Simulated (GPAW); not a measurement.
MgSe (Fm-3m), treated twice.

The database entry behind the starting cell differs from later determinations by our own check (0.1 to 0.3 % short, probably kX units), so it need not match the best structure at ambient conditions.

The structure is cubic, space group Fm-3m (No. 225). Conventional cell: a = 5.451 Å, b = 5.451 Å, c = 5.451 Å, α = 90.00°, β = 90.00°, γ = 90.00°. Nearest to Mg lie 6 Se at 2.73 Å. Nearest to Se lie 6 Mg at 2.73 Å. Farther neighbours and most contacts between anions are not listed.

```
Mg Se
1.0
     0.00000    2.72550    2.72550
     2.72550    0.00000    2.72550
     2.72550    2.72550    0.00000
Mg Se
1 1
Direct
  0.00000 0.00000 0.00000
  0.50000 0.50000 0.50000
```

The cell and positions come from the Crystallography Open Database and are kept as given unless a step says otherwise.

The first (GPAW, G0W0 on PBE, PAW, 4×4×4 mesh, 168 bands, screening to 150 eV, Godby-Needs plasmon pole) moved the gap on the mesh from 1.82 eV to 2.96 eV.

Question: What gap does the second give (GPAW, one-shot HSE06 on PBE, PAW, 4×4×4 mesh, static)?

2.75 eV, that is −0.22 eV from the first. A hybrid holds a fixed share of exchange, and no screening is computed.

The 4×4×4 mesh is coarse for this cell, which bears on the long-range parts of exchange and screening.

Measured cost of this study's runs, whether or not they are used above (GPAW, MgSe, 2 atoms, cutoff 450 eV), all on 4 MPI ranks of Arm Neoverse V2, shared host:

| run | level | k-mesh | bands | screening cutoff | frequencies | wall time |
| --- | --- | --- | --- | --- | --- | --- |
| SCF | PBE | 8×8×8 | – | – | – | 3.6 s |
| states at fixed density | PBE | 4×4×4 | 373 | – | – | 4.4 s |
| G0W0 | PBE | 4×4×4 | 168 | 150 eV | plasmon pole | 26 s |
| hybrid levels | HSE06 on PBE | 4×4×4 | – | – | – | 2.5 s |

Each time is that of one step. Some steps read the files of earlier runs, which need not all be listed here.

[Paths, hosts, dates, memory and timing lines, banners, echoed tables and standing remarks are left out of the program output.]

[Logs are printed without paths, hosts, clocks, repeated set-up lines and the standing remarks that a program may print on its own settings, such as how far it seeks lower states.]

[Runs of the session that timed out or met a known fault of the program may be left out.]

[Hosts, paths, dates, database ids (printed as entryN), source tags and the programs' standing remarks are cut or masked in the printed files.]
